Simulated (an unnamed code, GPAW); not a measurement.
**How ZnH2S2 (model structure) absorbs and reflects light**

Wanted: where ZnH2S2 (model structure) starts to absorb, how strongly, and its refractive index. The structure is a model built here, which may or may not match a known phase. It was built so: All Mn replaced by Zn and O replaced by S in the P-3m1 structure of MnH2O2. The cell is first relaxed with the unnamed code.

Program: GPAW 26.7.0. Level of theory: DFT, revPBE, plane-wave PAW (GPAW data sets), scalar-relativistic, RPA, optical limit. Results are calculated unless marked as measured.

## Step 1: Starting point

It takes space group P-3m1 (No. 164, trigonal). Conventional cell: a = 3.786 Å, b = 3.786 Å, c = 5.219 Å, α = 90.00°, β = 90.00°, γ = 120.00°. Nearest to Zn lie 6 S at 2.48 Å. Nearest to S lie 1 H at 1.15 Å and 3 Zn at 2.48 Å. H has 1 S at 1.15 Å nearest. All Mn replaced by Zn and O replaced by S in the P-3m1 structure of MnH2O2. Farther neighbours and most contacts between anions are not listed.

## Step 2: Relaxation

Spectra hang on bond lengths, so the cell is first brought to its minimum.

This step: DFT, revPBE, plane-wave PAW, default files, scalar-relativistic, relaxation (unnamed code).

Contents of input.yaml:

```yaml
crystal:
  lattice:
    - [3.7858108127, 2.9e-09, 0.0]
    - [-1.8929054088, 3.2786083362, 0.0]
    - [0.0, 0.0, 5.21859459]
  atoms:
    - { symbol: Zn, position: [0.0, 0.0, 0.0] }
    - { symbol: S, position: [0.6666666667, 0.3333333333, 0.774] }
    - { symbol: S, position: [0.3333333333, 0.6666666667, 0.226] }
    - { symbol: H, position: [0.6666666667, 0.3333333333, 0.554] }
    - { symbol: H, position: [0.3333333333, 0.6666666667, 0.446] }
kpoints:
  mp_grid: { grid: [7, 7, 5] }
scf:
  occupations: { method: fermi_dirac, width: 0.05 }
hamiltonian:
  xc: revpbe
output:
  forces: true
  stress: true
  write_density: true
  write_potential: true
  elf: true
  volumetric_format: npy
relax:
  f_tol: 0.02
  max_steps: 50
  cell: {}
```

Launch:

```
$ dft run input.yaml --threads 1 --pin off --max-ram 4096MiB --backend cpu --events-out ev --progress --plain --runs-dir out
```

Numbers of over 12 decimals in the logs are rounded to 6 here.

What it wrote:

```text
Engine: dft, x86_64-unknown-linux-gnu
Pseudopotentials: kind: paw
Pseudopotential: Zn, paw, valence charge 12, recommended cutoff 420 eV (normal), Zn.paw
Pseudopotential: S, paw, valence charge 6, recommended cutoff 420 eV (normal), S.paw
Pseudopotential: H, paw, valence charge 1, recommended cutoff 420 eV (normal), H.paw
Functional definition: revPBE
  parameter kappa = 1.245
  parameter beta = 0.066725
  exchange = pbe_x(kappa = kappa, mu = beta*pi^2/3)
  correlation = pbe_c(beta = beta)
Crystal: 5 atoms, lattice volume = 64.774 Å³
Basis set: ecut = 420 eV, 1265 PW (Γ), exchange–correlation on 54×54×72 points (8 copies of the dense FFT grid, shifted against one another)
Bands: 18, of which v1, the nominal top of the filled ones, is band 13 counted from 1 (12 counted from 0)
Symmetry: 12 space group operations
Space group: P-3m1 (ITA 164), of the structure as read, at distance tolerance 4.0e-5 Å
k-points: 32 of 245
Non-local potential: Zn, projectors of the file, l = 0: 2, l = 1: 2, l = 2: 3, l = 3: 1
Non-local potential: S, projectors of the file, l = 0: 2, l = 1: 2, l = 2: 2
Non-local potential: H, projectors of the file, l = 0: 2, l = 1: 1
PAW form: soft (Blöchl's): semilocal exchange-correlation on the pseudo side does not see the compensation charge
PAW frozen core: Zn, regenerated for the run's functional, and the local potential with it (the file was generated under x = pbe(κ = 0.804, μ = 0.219515), c = pbe(β = 0.066725))
PAW frozen core: S, regenerated for the run's functional, and the local potential with it (the file was generated under x = pbe(κ = 0.804, μ = 0.219515), c = pbe(β = 0.066725))
PAW one-centre angular grid: Zn, 590 points (default); XC on 64 Gauss nodes
PAW one-centre angular grid: S, 110 points (default); XC on 64 Gauss nodes
PAW one-centre angular grid: H, 110 points (default); XC on 64 Gauss nodes
Initial density: superposition of atomic densities (neutral atoms: chi_scale 0, normalization atom), corrected by the library's trained network
Initial wavefunctions: pseudopotential atomic-orbital guess
Functional: x = revpbe(κ = 1.245, μ = 0.219515), c = pbe(β = 0.066725)
SCF iter   1: F=—  HF=-5163.325390 eV  |F-HF|=—  |Δ(HF+E_count)|=         —  Δρ=2.85e-3  dr2=4.31e-3  ethr=1.77e-3  ⟨swp⟩=5.8  Hψ=3200  notcnv=0
preconditioner: auto → Resta (q_TF=auto, 2.343 Å⁻¹)  ε∞=4.8  [insulator: Δε(μ)=2.955 eV  Ē_g=12.020 eV  σ=0.050 eV  W_gap=1.00  n_scr=20 (ndim 8)  ℏωp=23.5 eV  f_vac=0.021  D(μ)=0.00/eV (n_scr^D=0)  ε∞_Penn≈4.8]
SCF iter   2: F=—  HF=-5163.319165 eV  |F-HF|=—  |Δ(HF+E_count)|=   6.23e-3  Δρ=1.53e-3  dr2=1.20e-3  ethr=1.66e-5  ⟨swp⟩=2.2  Hψ=1202  notcnv=0  defer=1
SCF iter   3: F=—  HF=-5163.319653 eV  |F-HF|=—  |Δ(HF+E_count)|=   4.89e-4  Δρ=5.80e-4  dr2=1.91e-4  ethr=4.61e-6  ⟨swp⟩=2.0  Hψ=895  notcnv=0  defer=1
SCF iter   4: F=—  HF=-5163.319576 eV  |F-HF|=—  |Δ(HF+E_count)|=   7.69e-5  Δρ=2.58e-4  dr2=4.50e-5  ethr=7.34e-7  ⟨swp⟩=2.0  Hψ=885  notcnv=0  defer=2
SCF iter   5: F=—  HF=-5163.319558 eV  |F-HF|=—  |Δ(HF+E_count)|=   1.88e-5  Δρ=7.49e-5  dr2=5.06e-6  ethr=1.73e-7  ⟨swp⟩=2.0  Hψ=883  notcnv=0  defer=2
SCF iter   6: F=—  HF=-5163.319563 eV  |F-HF|=—  |Δ(HF+E_count)|=   5.18e-6  Δρ=3.11e-5  dr2=9.79e-7  ethr=1.95e-8  ⟨swp⟩=2.2  Hψ=923  notcnv=0  defer=2
SCF iter   7: F=—  HF=-5163.319564 eV  |F-HF|=—  |Δ(HF+E_count)|=   1.66e-6  Δρ=1.68e-5  dr2=1.63e-7  ethr=3.76e-9  ⟨swp⟩=2.0  Hψ=960  notcnv=0  defer=2
SCF iter   8: F=-5163.319565 eV  HF=-5163.319565 eV  |F-HF|=1.26e-8  |Δ(HF+E_count)|=   2.80e-7  Δρ=2.75e-6  dr2=5.40e-9  ethr=3.85e-10  ⟨swp⟩=9.2  Hψ=3850  notcnv=0
SCF 1 converged in 8 iterations: F = -5163.319565 eV  dr2 = 5.40e-9
  greatest PAW one-centre occupation: 0.989 electrons in one spin orbital (limit 2), on the Zn atom at site 0 (counted from 0), in its partial waves of l = 2
relax step   1: F+E_penalty+E_count = -5163.31956469 eV  Δ(F+E_penalty+E_count) = +0.000e0 eV  max|allowed force component| = 8.640e0 eV/Å  Δτ_max = 0.0000 Å  P = +24.599 GPa  Ω = 64.774 Å³  (8 SCF iters, dr2 threshold 1.00e-7 eV, accepted)
Crystal: 5 atoms, lattice volume = 71.373 Å³
Basis set: ecut = 420 eV, 1447 PW (Γ), exchange–correlation on 54×54×72 points (8 copies of the dense FFT grid, shifted against one another)
Initial density: handed on by an earlier stage of this run
Initial wavefunctions: those handed on with the density
iter 1 solved again at ethr=6.48e-4 eV; its pass at ethr=3.10e-3 eV (dr2=1.68e-1 eV) is discarded
SCF iter   1: F=—  HF=-5164.769258 eV  |F-HF|=—  |Δ(HF+E_count)|=         —  Δρ=1.80e-2  dr2=1.68e-1  ethr=6.48e-4  ⟨swp⟩=1.0  Hψ=4197  notcnv=0
preconditioner: auto → Resta (q_TF=auto, 2.306 Å⁻¹)  ε∞=4.8  [insulator: Δε(μ)=2.774 eV  Ē_g=11.541 eV  σ=0.050 eV  W_gap=1.00  n_scr=22 (ndim 8)  ℏωp=22.4 eV  f_vac=0.046  D(μ)=0.00/eV (n_scr^D=0)  ε∞_Penn≈4.8]
SCF iter   2: F=—  HF=-5164.728145 eV  |F-HF|=—  |Δ(HF+E_count)|=   4.11e-2  Δρ=8.65e-3  dr2=3.68e-2  ethr=6.45e-4  ⟨swp⟩=2.1  Hψ=766  notcnv=0
SCF iter   3: F=—  HF=-5164.721252 eV  |F-HF|=—  |Δ(HF+E_count)|=   6.89e-3  Δρ=1.35e-3  dr2=2.63e-3  ethr=1.42e-4  ⟨swp⟩=2.1  Hψ=1143  notcnv=0
SCF iter   4: F=—  HF=-5164.722015 eV  |F-HF|=—  |Δ(HF+E_count)|=   7.63e-4  Δρ=1.62e-3  dr2=1.12e-3  ethr=1.01e-5  ⟨swp⟩=2.0  Hψ=1075  notcnv=0  defer=1
SCF iter   5: F=—  HF=-5164.721746 eV  |F-HF|=—  |Δ(HF+E_count)|=   2.69e-4  Δρ=3.38e-4  dr2=1.01e-4  ethr=4.31e-6  ⟨swp⟩=2.0  Hψ=1112  notcnv=0  defer=1
SCF iter   6: F=—  HF=-5164.721993 eV  |F-HF|=—  |Δ(HF+E_count)|=   2.47e-4  Δρ=1.38e-4  dr2=2.22e-5  ethr=3.88e-7  ⟨swp⟩=2.0  Hψ=970  notcnv=0  defer=1
SCF iter   7: F=—  HF=-5164.722025 eV  |F-HF|=—  |Δ(HF+E_count)|=   3.14e-5  Δρ=3.96e-5  dr2=1.63e-6  ethr=8.53e-8  ⟨swp⟩=2.0  Hψ=944  notcnv=0  defer=1
SCF iter   8: F=-5164.722031 eV  HF=-5164.722031 eV  |F-HF|=1.38e-7  |Δ(HF+E_count)|=   5.84e-6  Δρ=1.28e-5  dr2=2.13e-7  ethr=1.92e-9  ⟨swp⟩=10.6  Hψ=4405  notcnv=0
SCF 2 converged in 8 iterations: F = -5164.722031 eV  dr2 = 2.13e-7
relax step   2: F+E_penalty+E_count = -5164.72203085 eV  Δ(F+E_penalty+E_count) = -1.402e0 eV  max|allowed force component| = 3.198e0 eV/Å  Δτ_max = 0.0552 Å  P = +9.893 GPa  Ω = 71.373 Å³  energy of the carried Pulay correction = -5.957e-3 eV  (8 SCF iters, dr2 threshold 5.00e-7 eV, accepted)
Crystal: 5 atoms, lattice volume = 76.731 Å³
Basis set: ecut = 420 eV, 1507 PW (Γ), exchange–correlation on 54×54×72 points (8 copies of the dense FFT grid, shifted against one another)
iter 1 solved again at ethr=2.17e-4 eV; its pass at ethr=3.10e-3 eV (dr2=5.63e-2 eV) is discarded
[...]
relax step  16: F+E_penalty+E_count = -5165.23580539 eV  Δ(F+E_penalty+E_count) = -9.797e-3 eV  max|allowed force component| = 5.778e-3 eV/Å  Δτ_max = 0.0000 Å  P = +0.047 GPa  Ω = 96.041 Å³  stress off target by 1.67e-1 GPa  SCF on the basis re-selected at this cell (its energy is not comparable with the rows above)  (9 SCF iters)
relax step  17: F+E_penalty+E_count = -5165.23679560 eV  Δ(F+E_penalty+E_count) = -9.902e-4 eV  max|allowed force component| = 1.321e-2 eV/Å  Δτ_max = 0.0324 Å  P = +0.060 GPa  Ω = 97.665 Å³  energy of the carried Pulay correction = -7.709e-4 eV  (7 SCF iters, dr2 threshold 6.94e-8 eV, accepted)
relax step  18: F+E_penalty+E_count = -5165.23728934 eV  Δ(F+E_penalty+E_count) = -4.937e-4 eV  max|allowed force component| = 3.595e-2 eV/Å  Δτ_max = 0.0488 Å  P = +0.113 GPa  Ω = 100.190 Å³  energy of the carried Pulay correction = -2.041e-3 eV  (7 SCF iters, dr2 threshold 7.56e-8 eV, accepted)
relax step  19: F+E_penalty+E_count = -5165.23645450 eV  Δ(F+E_penalty+E_count) = +8.348e-4 eV  max|allowed force component| = 6.884e-2 eV/Å  Δτ_max = 0.0603 Å  P = +0.165 GPa  Ω = 103.529 Å³  energy of the carried Pulay correction = -3.850e-3 eV  (7 SCF iters, dr2 threshold 2.01e-7 eV, accepted)
relax step  20: F+E_penalty+E_count = -5165.23650472 eV  Δ(F+E_penalty+E_count) = -5.022e-5 eV  max|allowed force component| = 2.777e-3 eV/Å  Δτ_max = 0.0035 Å  P = +0.021 GPa  Ω = 103.959 Å³  energy of the carried Pulay correction = -4.095e-3 eV  (5 SCF iters, dr2 threshold 3.80e-7 eV, accepted)
relax step  21: F+E_penalty+E_count = -5165.23616695 eV  Δ(F+E_penalty+E_count) = +3.378e-4 eV  max|allowed force component| = 1.348e-3 eV/Å  Δτ_max = 0.0101 Å  P = +0.010 GPa  Ω = 104.593 Å³  energy of the carried Pulay correction = -4.460e-3 eV  (9 SCF iters, accepted)
Basis set: ecut = 420 eV, 2077 PW (Γ), exchange–correlation on 54×54×108 points (8 copies of the dense FFT grid, shifted against one another)
iter 1 solved again at ethr=5.88e-7 eV; its pass at ethr=3.10e-3 eV (dr2=1.53e-4 eV) is discarded
SCF iter   1: F=—  HF=-5165.228156 eV  |F-HF|=—  |Δ(HF+E_count)|=         —  Δρ=6.13e-4  dr2=7.19e-5  ethr=5.88e-7  ⟨swp⟩=3.0  Hψ=4666  notcnv=0
preconditioner: auto → Resta (q_TF=auto, 2.163 Å⁻¹)  ε∞=4.0  [insulator: Δε(μ)=2.158 eV  Ē_g=10.743 eV  σ=0.050 eV  W_gap=1.00  n_scr=22 (ndim 8)  ℏωp=18.5 eV  f_vac=0.271  D(μ)=0.00/eV (n_scr^D=0)  ε∞_Penn≈4.0]
SCF iter   2: F=—  HF=-5165.235705 eV  |F-HF|=—  |Δ(HF+E_count)|=   7.55e-3  Δρ=3.24e-4  dr2=1.08e-5  ethr=2.77e-7  ⟨swp⟩=2.9  Hψ=1225  notcnv=0
SCF iter   3: F=—  HF=-5165.239265 eV  |F-HF|=—  |Δ(HF+E_count)|=   3.56e-3  Δρ=1.49e-4  dr2=4.69e-6  ethr=4.17e-8  ⟨swp⟩=3.0  Hψ=1280  notcnv=0
SCF iter   4: F=—  HF=-5165.240764 eV  |F-HF|=—  |Δ(HF+E_count)|=   1.50e-3  Δρ=5.98e-5  dr2=2.77e-6  ethr=1.80e-8  ⟨swp⟩=2.8  Hψ=1208  notcnv=0
SCF iter   5: F=—  HF=-5165.240893 eV  |F-HF|=—  |Δ(HF+E_count)|=   1.28e-4  Δρ=1.68e-5  dr2=5.60e-7  ethr=1.06e-8  ⟨swp⟩=2.0  Hψ=926  notcnv=0
SCF iter   6: F=—  HF=-5165.240908 eV  |F-HF|=—  |Δ(HF+E_count)|=   1.58e-5  Δρ=4.43e-6  dr2=7.76e-8  ethr=2.15e-9  ⟨swp⟩=2.1  Hψ=888  notcnv=0
SCF iter   7: F=—  HF=-5165.240909 eV  |F-HF|=—  |Δ(HF+E_count)|=   5.16e-7  Δρ=6.53e-7  dr2=4.75e-10  ethr=2.99e-10  ⟨swp⟩=2.1  Hψ=874  notcnv=0
SCF iter   8: F=—  HF=-5165.240909 eV  |F-HF|=—  |Δ(HF+E_count)|=   1.64e-9  Δρ=3.56e-7  dr2=5.16e-10  ethr=1.83e-12  ⟨swp⟩=2.0  Hψ=993  notcnv=0
SCF iter   9: F=—  HF=-5165.240909 eV  |F-HF|=—  |Δ(HF+E_count)|=  7.80e-10  Δρ=1.27e-7  dr2=8.33e-11  ethr=1.83e-12  ⟨swp⟩=2.2  Hψ=868  notcnv=0
SCF iter  10: F=-5165.240909 eV  HF=-5165.240909 eV  |F-HF|=4.55e-12  |Δ(HF+E_count)|=  2.55e-11  Δρ=2.88e-8  dr2=3.09e-12  ethr=1.00e-12  ⟨swp⟩=6.1  Hψ=2548  notcnv=0
SCF 22 converged in 10 iterations: F = -5165.240909 eV  dr2 = 3.09e-12
relax step  22: F+E_penalty+E_count = -5165.24090897 eV  Δ(F+E_penalty+E_count) = -4.742e-3 eV  max|allowed force component| = 1.051e-3 eV/Å  Δτ_max = 0.0000 Å  P = +0.006 GPa  Ω = 104.593 Å³  stress off target by 2.99e-2 GPa  SCF on the basis re-selected at this cell (its energy is not comparable with the rows above)  (10 SCF iters)
basis re-selected at this cell: Δ(F+E_penalty+E_count) = -4.742e-3 eV, ΔP = -0.004 GPa vs the last step (what re-selecting the basis moved, of the pressure what is left beyond the Pulay correction that the steps carried, after the strain that the cell walked since its last selection, with what the two solves' SCF thresholds leave and, on support functions, any second-order correction that the steps lacked; it is no measure of the basis error at this ecutwfc). The dense FFT grid was sized anew with the basis: this SCF ran on 27×27×54 points, the steps before it on 27×27×48, so part of this shift can come from that change (see relax.cell in the input reference). [rest of the remark cut]
WARN: The input density's exchange-correlation potential varies sharply where the density is thin. Do not read a vacuum level from v_tot or v_xc, or from such a field of the output density. On a cell that repeats whose density bears no net charge and no dipole along the vacuum's axis use v_es (v_loc + v_h of the components); under efield.dipole_correction with no amplitude use v_es + v_field, which holds any external [...]
SCF converged after 10 iterations
Free energy (F): -5165.240909 eV
Harris-Foulkes:  -5165.240909 eV  (|F-HF|=4.55e-12)
Internal energy: -5165.240909 eV  (E = F + TS)
E sigma→0 (E₀):  -5165.240909 eV
Fermi energy:    2.658713 eV
--- Per-component energies (eV) ---
  E_band       = -102.833955
  E_kinetic    = 369.449812
  E_local      = -3571.649722  (includes V_loc(G=0)·N_el)
  E_nonlocal   = 677.312989
  E_hartree    = 1541.329436
  E_xc         = -347.786285
  E_vxc        = -246.418885  (∫ρ·V_xc dr)
  E_paw        = -3041.915743  (= ΣΔE_a)
  E_vpaw       = -414.184361  (= ΣTr[D̂ρ^β])
  E_aug_tail   = -0.002760  (compensation charges beyond the density's cutoff)
  E_ewald      = -791.866703
  E_core_change = -0.111933  (= ΣΔE_core)
  E_smearing   = -0.000000  (= −TS)
  E_closure    = -0.000000  (closes the sum)
  Σ components = -5165.240909   (vs F -5165.240909, Δ=0.00e0)
--- Forces (eV/Å), atoms counted from 1 ---
  atom   1  Zn     0.00000000    -0.00000000     0.00000000
  atom   2  S     -0.00000000     0.00000000    -0.00105112
  atom   3  S      0.00000000    -0.00000000     0.00105112
  atom   4  H     -0.00000000    -0.00000000    -0.00013547
  atom   5  H     -0.00000000     0.00000000     0.00013547
  max |Σ_I F_I| component: 1.45e-19 eV/Å
--- Stress (GPa, compression-positive) ---
       -0.005446       0.000000       0.000000
        0.000000      -0.005446       0.000000
        0.000000       0.000000       0.029872
  P = ⅓ Tr σ = 0.0063 GPa (0.063 kbar)
--- Band table (eV; the first three rows and the last of 32) ---
  k-point 0: bands = [... 9 lower, 0.9437, 0.9437, 1.0894, 1.0894, 3.6833, 5.2284, 6.1391, 8.1112, ... 1 higher]
  k-point 1: bands = [... 9 lower, 0.9428, 0.9428, 1.0905, 1.0905, 3.9059, 5.2388, 6.0065, 7.8850, ... 1 higher]
  k-point 2: bands = [... 9 lower, 0.9414, 0.9414, 1.0922, 1.0922, 4.4134, 5.2539, 5.6080, 7.3334, ... 1 higher]
  k-point 31: bands = [... 9 lower, -2.7279, -0.5540, 0.1791, 0.2235, 5.7367, 6.2278, 6.5663, 8.6320, ... 1 higher]
--- Relaxed structure (19 steps of the walk, 18 accepted, 3 SCFs on fresh bases) ---
  F+E_penalty+E_count = -5165.24090897 eV   max|allowed force component| = 1.051e-3 eV/Å   (the final SCF, on the basis selected at the relaxed cell)
  cell:  # Å, volume = 104.5926 Å³
    - [3.948685, 2.987745491823421e-9, 6.397751384028963e-17]
    - [-1.974342, 3.419661, -1.747898185063254e-16]
    - [8.819054220650092e-17, -2.272979174289891e-16, 7.745788]
  atoms:
    - { symbol: Zn, position: [0, 0, -3.988944025583271e-19] }
    - { symbol: S, position: [0.666667, 0.333333, 0.844526] }
    - { symbol: S, position: [0.333333, 0.666667, 0.155474] }
    - { symbol: H, position: [0.666667, 0.333333, 0.669592] }
    - { symbol: H, position: [0.333333, 0.666667, 0.330408] }
```

Run time: 39 s. Hardware: 1 thread of AMD EPYC 9R45, shared host; peak memory 0.44 GiB.

Relaxation path:

| step | energy less that of the first step (eV) | largest force component (eV/Å) | pressure (GPa) | volume (Å³) |
| --- | --- | --- | --- | --- |
| 1 | 0.0000 | 8.6396 | 24.60 | 64.77 |
| 2 | -1.4025 | 3.1977 | 9.89 | 71.37 |
| 3 | -1.7627 | 1.0187 | 2.84 | 76.73 |
| 4 | -1.8138 | 0.1966 | 1.17 | 82.64 |
| 5 | -1.8413 | 0.0098 | 0.01 | 83.52 |
| 6 | -1.8445 | 0.0558 | -0.11 | 84.46 |
| 7 | -1.8449 | 0.0251 | -0.06 | 84.64 |
| 8 | -1.8450 | 0.0038 | -0.02 | 84.52 |
| 9* | -1.8806 | 0.0242 | 0.37 | 84.52 |
| 10 | -1.8908 | 0.0258 | 0.23 | 86.60 |
| 11 | -1.9012 | 0.0748 | 0.31 | 89.98 |
| 12 | -1.9062 | 0.0637 | 0.19 | 93.32 |
| 13 | -1.9064 | 0.0356 | 0.08 | 96.02 |
| 14 | -1.9064 | 0.0305 | -0.07 | 96.00 |
| 15 | -1.9064 | 0.0009 | 0.01 | 96.04 |
| 16* | -1.9162 | 0.0058 | 0.05 | 96.04 |
| 17 | -1.9172 | 0.0132 | 0.06 | 97.67 |
| 18 | -1.9177 | 0.0359 | 0.11 | 100.19 |
| 19 | -1.9169 | 0.0688 | 0.16 | 103.53 |
| 20 | -1.9169 | 0.0028 | 0.02 | 103.96 |
| 21 | -1.9166 | 0.0013 | 0.01 | 104.59 |
| 22* | -1.9213 | 0.0011 | 0.01 | 104.59 |

Relaxation steps marked * repeat the geometry before them on a plane-wave basis chosen anew for their cell, so energy and pressure can jump there. Relaxation step 14 was tried and not accepted.

The run keeps the 12 symmetry operations that it works with, so distortions that break them were not tested.

| cell as run | before | after | change |
| --- | --- | --- | --- |
| a (Å) | 3.786 | 3.949 | +4.3 % |
| b (Å) | 3.786 | 3.949 | +4.3 % |
| c (Å) | 5.219 | 7.746 | +48.4 % |
| volume (Å³/atom) | 12.95 | 20.92 | +61.5 % |

The atoms that moved most (Å, as changes of fractional coordinates times the final cell):

| atom | dx | dy | dz | length |
| --- | --- | --- | --- | --- |
| H4 | 0.000 | 0.000 | 0.895 | 0.895 |
| H5 | 0.000 | 0.000 | -0.895 | 0.895 |
| S2 | 0.000 | 0.000 | 0.546 | 0.546 |
| S3 | 0.000 | 0.000 | -0.546 | 0.546 |

Final coordinates:

```xyz
5
Lattice="3.9487 0.0000 0.0000 -1.9743 3.4197 0.0000 0.0000 0.0000 7.7458" Properties=species:S:1:pos:R:3 pbc="T T T"
Zn    0.0000    0.0000    0.0000
S     1.9743    1.1399    6.5415
S     0.0000    2.2798    1.2043
H     1.9743    1.1399    5.1865
H     0.0000    2.2798    2.5593
```

The relaxation ends with a largest force component of 0.0011 eV/Å and a pressure of 0.01 GPa.

(Part 1 of 3 ends here.)

[Machine, clock and banner lines and Python warnings are left out of the logs.]

[Logs are printed without paths, hosts, clocks, repeated set-up lines and the standing remarks that a program may print on its own settings, such as how far it seeks lower states.]

[Hosts, paths, dates, database ids (printed as entryN), source tags and the programs' standing remarks are cut or masked in the printed files.]
